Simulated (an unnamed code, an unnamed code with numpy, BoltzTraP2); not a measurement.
# What limits the mobility in CaO

Aim: how strongly do carriers in CaO couple to the lattice, and what mobility can be expected? The cell was relaxed beforehand at this level; its volume lies 6.2 % under that of the starting entry.

Main program and level: unnamed code; DFT LDA, scalar-relativistic, plane waves, PAW.

**1. The structure**

The structure is hexagonal, space group P6_3/mmc (No. 194). The conventional cell has a = 3.909 Å, b = 3.909 Å, c = 4.684 Å, α = 90.00°, β = 90.00°, γ = 120.00°. Ca has 5 O at 2.26 to 2.34 Å nearest. Nearest to O lie 5 Ca at 2.26 to 2.34 Å. Farther neighbours and most contacts between anions are not listed.

**2. Tight relaxation**

The runs that follow take small differences, which need a base closer to rest than an ordinary relaxation gives.

input.yaml

```yaml
crystal:
  lattice:
    - [3.9088234038, 0.0, 0.0]
    - [-1.9544117019, 3.3851403666, 0.0]
    - [0.0, 0.0, 4.6839899287]
  atoms:
    - { symbol: Ca, position: [0.3333333333, 0.6666666667, 0.75] }
    - { symbol: Ca, position: [0.6666666667, 0.3333333333, 0.25] }
    - { symbol: O, position: [0.3333333333, 0.6666666667, 0.25] }
    - { symbol: O, position: [0.6666666667, 0.3333333333, 0.75] }
kpoints:
  mp_grid: { grid: [9, 9, 6] }
hamiltonian:
  xc: lda
scf:
  occupations: { method: fixed }
output:
  forces: true
  stress: true
  eigenvalues: true
  write_density: true
  write_potential: true
  elf: true
  volumetric_format: npy
relax:
  adjacent_minimum: "off"
  f_tol: 0.001
  max_steps: 60
  cell: { stress_tol: 0.01 }
```

The run is started by

```sh
> dft run input.yaml --threads 2 --pin off --max-ram 5120MiB --backend cpu --events-out ev --progress --plain --runs-dir out
```

Numbers of over 12 decimals in the logs are rounded to 6 here.

The log of the run:

```text
Engine: dft, aarch64-unknown-linux-gnu
Pseudopotentials: kind: paw
Pseudopotential: Ca, paw, valence charge 10, recommended cutoff 420 eV (normal), Ca.paw
Pseudopotential: O, paw, valence charge 6, recommended cutoff 420 eV (normal), O.paw
Functional definition: SPW92
  exchange = slater_x
  correlation = pw_c
Crystal: 4 atoms, lattice volume = 61.978 Å³
Basis set: ecut = 420 eV, 1215 PW (Γ)
[...]
cell:  # Å, volume = 61.9658 Å³
    - [3.908642, 0.0, 0.0]
    - [-1.954321, 3.384983, 0.0]
    - [0.0, 0.0, 4.683488]
  atoms:
    - { symbol: Ca, position: [0.333333, 0.666667, 0.750000] }
    - { symbol: Ca, position: [0.666667, 0.333333, 0.250000] }
    - { symbol: O, position: [0.333333, 0.666667, 0.250000] }
    - { symbol: O, position: [0.666667, 0.333333, 0.750000] }
[key lines of the parts left out:]
SCF converged after 7 iterations
Free energy (F): -4662.835411 eV
Fermi energy:    6.039827 eV
P = ⅓ Tr σ = 0.0007 GPa (0.007 kbar)
```

It took 4.5 s on 2 threads of Arm Neoverse V2, shared host; peak memory 0.34 GiB.

Little changed from the start: no atom moved by 0.005 Å and no cell edge by 0.1 %.

Numbers from this step:

```yaml
free_energy: -4662.8354 eV
pressure: 6.60e-4 GPa
energy_per_atom: -1165.7089 eV
volume_per_atom: 15.49 Å³
vbm_k: 0, 0, 0
cbm_k: 0, 0, 0
gap_on_the_ground_state_mesh: 3.221 eV
direct_gap_on_the_ground_state_mesh: 3.221 eV
```

**3. Curvature at the band edges**

Central differences along 13 directions give the curvature at each extremum. Two step lengths are used, which the caption names.

input.yaml

```yaml
crystal:
  lattice:
    - [3.9086417119, 0.0, 0.0]
    - [-1.9543208559, 3.3849830168, 0.0]
    - [0.0, 0.0, 4.6834879037]
  atoms:
    - { symbol: Ca, position: [0.3333333333, 0.6666666667, 0.75] }
    - { symbol: Ca, position: [0.6666666667, 0.3333333333, 0.25] }
    - { symbol: O, position: [0.3333333333, 0.6666666667, 0.25] }
    - { symbol: O, position: [0.6666666667, 0.3333333333, 0.75] }
kpoints:
  mp_grid: { grid: [9, 9, 6] }
hamiltonian:
  xc: lda
scf:
  occupations: { method: gaussian, width: 0.01 }
  n_extra_bands: 10
output:
  eigenvalues: true
  eigenstates:
    kpoints:
      - [0.0, 0.0, 0.0]
      - [0.004976637, -0.002488319, 0.0]
      - [0.0, 0.004309894, 0.0]
      - [0.0, 0.0, 0.005963202]
      - [0.003519014, 0.001288048, 0.0]
      - [0.003519014, -0.004807062, 0.0]
      - [0.003519014, -0.001759507, 0.004216621]
      - [0.003519014, -0.001759507, -0.004216621]
      [... 204 more points cut here ...]
checkpoint:
  read: start.run
  write: ck
  compress: false
  write_wavefunctions: false
  write_every: 100000
```

The log of the run:

```text
[...]
Crystal: 4 atoms, lattice volume = 61.966 Å³
Basis set: ecut = 420 eV, 1215 PW (Γ)
Bands: 26, of which v1, the nominal top of the filled ones, is band 16 counted from 1 (15 counted from 0)
Symmetry: 24 space group operations
[...]
k-points: 48 of 486
[...]
--- Band table (eV; the first three rows and the last of 48) ---
  k-point 0: bands = [... 12 lower, 4.7544, 4.7544, 4.9799, 6.0398, 9.2604, 12.2026, 12.2026, 13.9751, ... 6 higher]
  k-point 1: bands = [... 12 lower, 4.7219, 4.7219, 4.7792, 5.5736, 9.5530, 12.4903, 12.4903, 13.4150, ... 6 higher]
  k-point 2: bands = [... 12 lower, 4.6409, 4.6545, 4.6545, 4.7778, 10.2039, 12.2040, 13.2247, 13.2247, ... 6 higher]
  k-point 47: bands = [... 12 lower, 5.0137, 5.0137, 5.0784, 5.0784, 10.7259, 10.7259, 13.6662, 13.6662, ... 6 higher]
[key lines of the parts left out:]
SCF converged after 3 iterations
Free energy (F): -4662.835411 eV
Fermi energy:    7.650118 eV
```

The job ended after 5.5 s (2 threads; peak memory 0.38 GiB).

Numbers from this step:

```yaml
gap: 3.221 eV
least_direct_gap_at_the_extrema: 3.221 eV
```

Principal masses from central differences at 0.008 and 0.03 1/Å; none where several bands meet, where no mass tensor could be fitted or where the gap at the point is too small for a parabola. Band extrema:

| band | point | k1 | k2 | k3 | valleys in the zone | degeneracy | E - E_VBM (eV) | direct gap there (eV) | m1 (m_e) | m2 (m_e) | m3 (m_e) | DOS mass of one valley (m_e) | conductivity mass (m_e) | non-parabolicity (1/eV) |
| --- | --- | --- | --- | --- | --- | --- | --- | --- | --- | --- | --- | --- | --- | --- |
| conduction | Γ | 0 | 0 | 0 | 1 | 1 | 3.221 | 3.221 | 0.385 | 0.385 | 0.563 | 0.437 | 0.431 | - |
| conduction | K | 0.3333 | 0.3333 | 0 | 2 | 1 | 3.879 | 4.155 | 0.569 | 0.781 | 0.781 | 0.702 | 0.694 | - |
| valence | Γ | 0 | 0 | 0 | 1 | 1 | 0 | 3.221 | 0.347 | 2.23 | 2.23 | 1.2 | 0.794 | - |
| valence | K | 0.3333 | 0.3333 | 0 | 2 | 1 | -0.2763 | 4.155 | 1.2 | 2.64 | 2.64 | 2.03 | 1.89 | - |

The refined gap is 3.221 eV, within a few meV of the value on the ground-state mesh.

**4. Deformation potentials**

Levels of different cells share no zero. Differences between bands need none; single edges are taken against the potential at the nuclei and a deep semicore band.

This step: DFT LDA, scalar-relativistic, plane waves, PAW (unnamed code with numpy post-processing).

This step gave:

```yaml
conduction_volume_potential: 0.796 eV, from the deepest semicore band
valence_volume_potential: 4.179 eV, from the deepest semicore band
longitudinal_constants: 135.1, 135.1, 232.5 GPa, along x, y and z of the run's Cartesian frame, ions relaxed
modulus_for_uniform_scaling_voigt: 103.4 GPa
bulk_modulus: 102.6 GPa
volume_deformation_potential_of_the_gap: -3.383 eV, dE_gap/dlnV
pressure_coefficient_of_the_gap: 36.1 meV/GPa
```

Central differences at +-0.005; hydro per unit volume strain; mean over a degenerate set; potential at the nuclei: smooth potential under a Gaussian of 0.2 Å, mean over atoms; neither reference gives absolute potentials. Deformation, by row:

| strain | band | point | kx (Å⁻¹) | ky (Å⁻¹) | kz (Å⁻¹) | dE/d(strain), from the electrostatic potential at the nuclei (eV) | the same from the deepest semicore band (eV) | lowest branch less the mean (eV) | highest branch less the mean (eV) |
| --- | --- | --- | --- | --- | --- | --- | --- | --- | --- |
| hydro | conduction | Γ | 0 | 0 | 0 | -0.472 | 0.796 | - | - |
| hydro | conduction | K | -1.072 | 0 | 0 | 3.214 | 4.482 | - | - |
| hydro | valence | Γ | 0 | 0 | 0 | 2.911 | 4.179 | - | - |
| xx | conduction | Γ | 0 | 0 | 0 | -1.481 | -0.142 | - | - |
| xx | conduction | K | -1.072 | 0 | 0 | 3.958 | 5.298 | - | - |
| xx | valence | Γ | 0 | 0 | 0 | 3.795 | 5.135 | - | - |
| zz | conduction | Γ | 0 | 0 | 0 | 1.549 | 2.673 | - | - |
| zz | conduction | K | -1.072 | 0 | 0 | 1.727 | 2.852 | - | - |
| zz | valence | Γ | 0 | 0 | 0 | 1.085 | 2.209 | - | - |

One per cent more volume, by uniform scaling, moves the gap of 3.22 eV by -34 meV.

**5. Linear response at Γ**

The response to fields and displacements at Γ gives ε∞, the Born charges and the optical modes.

This step: DFT LDA, scalar-relativistic, plane waves, PAW (unnamed code).

input.yaml, the sections that differ from step 3:

```yaml
scf:
  occupations: { method: fixed }
output:
  eigenvalues: true
phonons:
  method: dfpt
  dielectric: true
  rigid_motions: translations
# crystal, kpoints, hamiltonian: as in step 3
# checkpoint: removed
```

The log of the run:

```text
[...]
Crystal: 4 atoms, lattice volume = 61.966 Å³
Basis set: ecut = 420 eV, 1215 PW (Γ), exchange–correlation on 54×54×64 points (8 copies of the dense FFT grid, shifted against one another)
Bands: 20, of which v1, the nominal top of the filled ones, is band 16 counted from 1 (15 counted from 0)
[... 1 set-up line as in the run before ...]
k-points: 140 of 486 (irreducible under 2 space group operations, time reversal used)
[...]
optical modes at Γ + LO–TO along q̂ = [1.0000, 0.0000, 0.0000]:
      ω (cm⁻¹)  modes    IR ((D/Å)²/amu)
[...]
optical modes at Γ + LO–TO along q̂ = [0.0000, 1.0000, 0.0000]:
      ω (cm⁻¹)  modes    IR ((D/Å)²/amu)
[...]
optical modes at Γ + LO–TO along q̂ = [0.0000, 0.0000, 1.0000]:
      ω (cm⁻¹)  modes    IR ((D/Å)²/amu)
[...]
373.65      1             0.0000
        393.22      2             0.0000
        399.07      2            34.2522
        558.36      1            22.6774
[key lines of the parts left out:]
SCF converged after 8 iterations
Free energy (F): -4662.835413 eV
Fermi energy:    6.039828 eV
```

Wall time 74 s (2 threads); peak memory 0.92 GiB; 2.4 min of CPU time.

Numbers from this step:

* point group: 6/mmm

ε∞:

```
3.39 0.00 0.00
0.00 3.39 0.00
0.00 0.00 3.48
```

ε₀ (ions relaxed, fixed cell):

```
 7.09  0.00  0.00
 0.00  7.09  0.00
 0.00  0.00 12.40
```

Born charge (rows field, columns displacement) (e), principal values of the symmetric part by kind of site:

| atom | atoms with these values | low | middle | high | mean |
| --- | --- | --- | --- | --- | --- |
| Ca1 | 2 | 2.06 | 2.06 | 2.37 | 2.16 |
| O3 | 2 | -2.37 | -2.06 | -2.06 | -2.16 |

In full for Ca1:

```
2.06 0.00 0.00
0.00 2.06 0.00
0.00 0.00 2.37
```

Transverse modes. Infrared lines, with heights relative to the strongest:

| position (cm⁻¹) | label | IR intensity ((D/A)^2/amu), degenerate modes summed, relative |
| --- | --- | --- |
| 203 | E2g | 0.0 |
| 296 | A2u | 66 |
| 313 | B1g | 0.0 |
| 374 | B1g | 0.0 |
| 393 | E2g | 0.0 |
| 399 | E1u | 100 |

No LO-TO term; unit eigenvectors of the mass-weighted matrix. The modes at Γ (shares of kinetic energy by element, %):

| mode | frequency (cm⁻¹) | symmetry | Ca % | O % |
| --- | --- | --- | --- | --- |
| 1 | 0.0 | - | 71 | 29 |
| 2 | 0.0 | - | 71 | 29 |
| 3 | 0.0 | - | 71 | 29 |
| 4 | 203.4 | E2g | 77 | 23 |
| 5 | 203.4 | E2g | 77 | 23 |
| 6 | 295.7 | A2u | 29 | 71 |
| 7 | 312.8 | B1g | 100 | 0 |
| 8 | 373.7 | B1g | 0 | 100 |
| 9 | 393.2 | E2g | 23 | 77 |
| 10 | 393.2 | E2g | 23 | 77 |
| 11 | 399.1 | E1u | 29 | 71 |
| 12 | 399.1 | E1u | 29 | 71 |

Displacements in mode 4 (203.4 cm⁻¹), the largest set to 1:
```
Ca1  0.00  1.00  0.00
Ca2  0.00 -1.00  0.00
O3   0.00 -0.86  0.00
O4   0.00  0.86  0.00
```

Displacements in mode 11 (399.1 cm⁻¹), the largest set to 1:
```
Ca1  0.00 -0.40  0.00
Ca2  0.00 -0.40  0.00
O3   0.00  1.00  0.00
O4   0.00  1.00  0.00
```

The ions raise the dielectric constant from 3.42 to 8.86, as means over the axes. At Γ itself the modes leave out the LO-TO term; with it the longitudinal polar modes lie above their transverse partners.

**6. Models fed with these numbers**

The masses and dielectric data now enter closed formulas: Feynman's polaron for polar coupling, and, with the potentials and the stiffness, relaxation times for acoustic, polar and impurity scattering.

This step: DFT LDA, scalar-relativistic, plane waves, PAW (unnamed code with numpy post-processing).

This step gave:

| Property | Result |
| --- | --- |
| electron hydrogenic level | 74.6 meV, effective-mass donor or acceptor, conductivity mass and static constant |
| electron bohr radius | 10.9 Å |
| Fröhlich estimate of the gap shift | -309 meV, zero-point, weak-coupling estimate |

Parabolic valleys; elastic rates added, polar scattering with in-scattering (Rode's ladder). Electrons at 300 K, model:

| n = N_ionised (cm^-3) | mobility (cm²/Vs) | \|S\| (uV/K) | conductivity (S/cm) | power factor (uW/cm K²) |
| --- | --- | --- | --- | --- |
| 1.00e15 | 167 | 933 | 0.0268 | 0.0233 |
| 1.00e16 | 164 | 735 | 0.263 | 0.142 |
| 1.00e17 | 148 | 541 | 2.38 | 0.695 |
| 1.00e18 | 107 | 351 | 17.1 | 2.1 |
| 1.00e19 | 63.3 | 166 | 101 | 2.78 |
| 1.00e20 | 47 | 55 | 752 | 2.28 |

Parabolic valleys; elastic rates added, polar scattering with in-scattering (Rode's ladder). Holes at 300 K, model:

| n = N_ionised (cm^-3) | mobility (cm²/Vs) | \|S\| (uV/K) | conductivity (S/cm) | power factor (uW/cm K²) |
| --- | --- | --- | --- | --- |
| 1.00e15 | 49.4 | 1062 | 0.00791 | 0.00892 |
| 1.00e16 | 49 | 864 | 0.0784 | 0.0586 |
| 1.00e17 | 46.7 | 668 | 0.748 | 0.334 |
| 1.00e18 | 38.4 | 477 | 6.15 | 1.4 |
| 1.00e19 | 25.5 | 286 | 40.9 | 3.36 |
| 1.00e20 | 16.2 | 115 | 260 | 3.44 |

Isotropic Froehlich model, one effective LO mode; binding, v, w, mass and radius near 0 K, while the mobility takes v and w at 300 K. Polarons, by row:

| carrier | Froehlich alpha | alpha hw (meV) | Feynman binding energy (meV) | v | w | model mass v²/w² (band masses) | radius (Å) | Hellwarth mobility at 300 K (cm²/Vs) |
| --- | --- | --- | --- | --- | --- | --- | --- | --- |
| electron | 1.65 | 116 | 120 | 3.15 | 2.72 | 1.33 | 21.7 | 51.8 |
| hole | 2.73 | 193 | 202 | 3.33 | 2.55 | 1.7 | 9.92 | 12.9 |

300 K, model. The mobility by carriers; values in cm²/Vs:

| carriers (cm^-3) | electron, mobility | hole, mobility |
| --- | --- | --- |
| 1.0e15 | 167 | 49.4 |
| 1.0e16 | 164 | 49 |
| 1.0e17 | 148 | 46.7 |
| 1.0e18 | 107 | 38.4 |
| 1.0e19 | 63.3 | 25.5 |
| 1.0e20 | 47 | 16.2 |

Models at n = N_ionised = 1e16 cm^-3; no intervalley or optical deformation scattering. Electron mobility against temperature; values in cm²/Vs:

| temperature (K) | Hellwarth polaron | acoustic | polar optical | impurity | total |
| --- | --- | --- | --- | --- | --- |
| 100 | 5090 | 6.7e5 | 49200 | 7450 | 5880 |
| 150 | 471 | 3.6e5 | 3210 | 11900 | 2200 |
| 200 | 152 | 2.4e5 | 776 | 16700 | 698 |
| 300 | 51.8 | 1.3e5 | 168 | 27300 | 164 |
| 400 | 31.1 | 83400 | 74.1 | 39100 | 73.4 |
| 500 | 23 | 59700 | 44.9 | 51800 | 44.7 |
| 700 | 16.4 | 36000 | 25.8 | 79500 | 25.7 |

Models at n = N_ionised = 1e16 cm^-3; no intervalley or optical deformation scattering. Hole mobility against temperature; values in cm²/Vs:

| temperature (K) | Hellwarth polaron | acoustic | polar optical | impurity | total |
| --- | --- | --- | --- | --- | --- |
| 100 | 1270 | 2920 | 16200 | 5620 | 1300 |
| 150 | 117 | 1590 | 1050 | 9150 | 518 |
| 200 | 37.7 | 1030 | 255 | 13000 | 189 |
| 300 | 12.9 | 561 | 55.2 | 21700 | 49 |
| 400 | 7.76 | 365 | 24.3 | 31200 | 22.5 |
| 500 | 5.81 | 261 | 14.7 | 41600 | 13.8 |
| 700 | 4.24 | 157 | 8.45 | 64400 | 7.98 |

Formulas: α = (e²/4πε₀ħ)(1/ε∞ − 1/ε₀)√(m/2ħω) with the density-of-states mass of one valley; Feynman's variational v and w at temperature (Ōsaka), with Hellwarth's mobility on the conductivity mass; acoustic rate ∝ D² kT g(E)/C; Brooks–Herring impurities; elastic rates added at each energy, and the polar term solved with its in-scattering on Rode's ladder of energies E ± ħω; hydrogenic level 13.6 eV · m/ε₀² on the conductivity mass. The relaxation-time rows were computed again from the same inputs, since a first pass had left out the in-scattering and read low.

The models took:

| Property | Result |
| --- | --- |
| masses from | DFT LDA, scalar-relativistic, plane waves, PAW  |
| coupling from | DFT LDA, scalar-relativistic, plane waves, PAW  |
| ε∞ | 3.42  |
| ε static | 8.863  |
| LO energy | 70.78 meV, effective (Hellwarth-Biaggio B) |
| longitudinal modulus | 167.5 GPa |
| potential reference | deepest semicore band  |
| electron DOS mass | 0.437 m_e, one valley and band |
| electron conductivity mass | 0.431 m_e |
| electron valleys or bands | 1  |
| electron deformation potential | 0.8 eV (0.5 at least) |
| hole DOS mass | 1.2 m_e, one valley and band |
| hole conductivity mass | 0.794 m_e |
| hole valleys or bands | 1  |
| hole deformation potential | 4.18 eV (0.5 at least) |

**7. Results**

| Quantity | Value |
| --- | --- |
| electron polaron | α = 1.65, binding 120 meV, Hellwarth mobility (polar modes) 51.8 cm²/Vs at 300 K |
| hole polaron | α = 2.73, binding 202 meV, Hellwarth mobility (polar modes) 12.9 cm²/Vs at 300 K |
| electron mobility, model, 300 K, 1e17 cm⁻³ | 148 cm²/Vs |
| hole mobility, model, 300 K, 1e17 cm⁻³ | 46.7 cm²/Vs |
| electron hydrogenic level | 74.6 meV, effective-mass donor or acceptor, conductivity mass and static constant |
| electron bohr radius | 10.9 Å |
| Fröhlich estimate of the gap shift | -309 meV, zero-point, weak-coupling estimate |

The relaxation-time mobilities include in-scattering, computed again from the inputs after a first pass without it. Both carriers couple with intermediate strength, and form large polarons of raised mass. The continuum model cannot tell whether a carrier traps itself on a few atoms, as holes do in many halides and oxides. Two models stand side by side: the polaron model dresses the carrier and counts polar modes alone, while the relaxation-time model keeps the bare mass and adds acoustic and impurity scattering, so their mobilities need not agree. Hellwarth's formula also reads low where kT is well under the phonon energy, by about 3kT/2ħω. For electrons at 300 K and 1e16 cm⁻³ the polar optical scattering limits the model's mobility. For holes at 300 K and 1e16 cm⁻³ the polar optical scattering limits the model's mobility. The pressure coefficient in the table follows from the strain along each axis, since pressure strains this cell unevenly. The masses differ strongly by direction, which one averaged mobility hides. These are closed-form models on parabolic, isotropic bands, good for trends. They leave out intervalley, optical deformation and piezoelectric scattering, so where polar coupling is weak the mobilities can be several times too high, for holes up to ten times. Semilocal functionals usually give gaps that are too small, and light masses that are too light along with them. Heavy hole masses rest on level differences of a few meV, which the changing plane-wave count disturbs at this cutoff; they can be off by a quarter. Below cubic symmetry pressure strains the axes unequally, so the pressure coefficient is built from the potentials along the axes and differs from −a/B.

[Launcher and loader lines and one remark on files are left out of these logs.]

[Logs are printed without paths, hosts, clocks, repeated set-up lines and the standing remarks that a program may print on its own settings, such as how far it seeks lower states.]

[Hosts, paths, dates, database ids (printed as entryN), source tags and the programs' standing remarks are cut or masked in the printed files.]
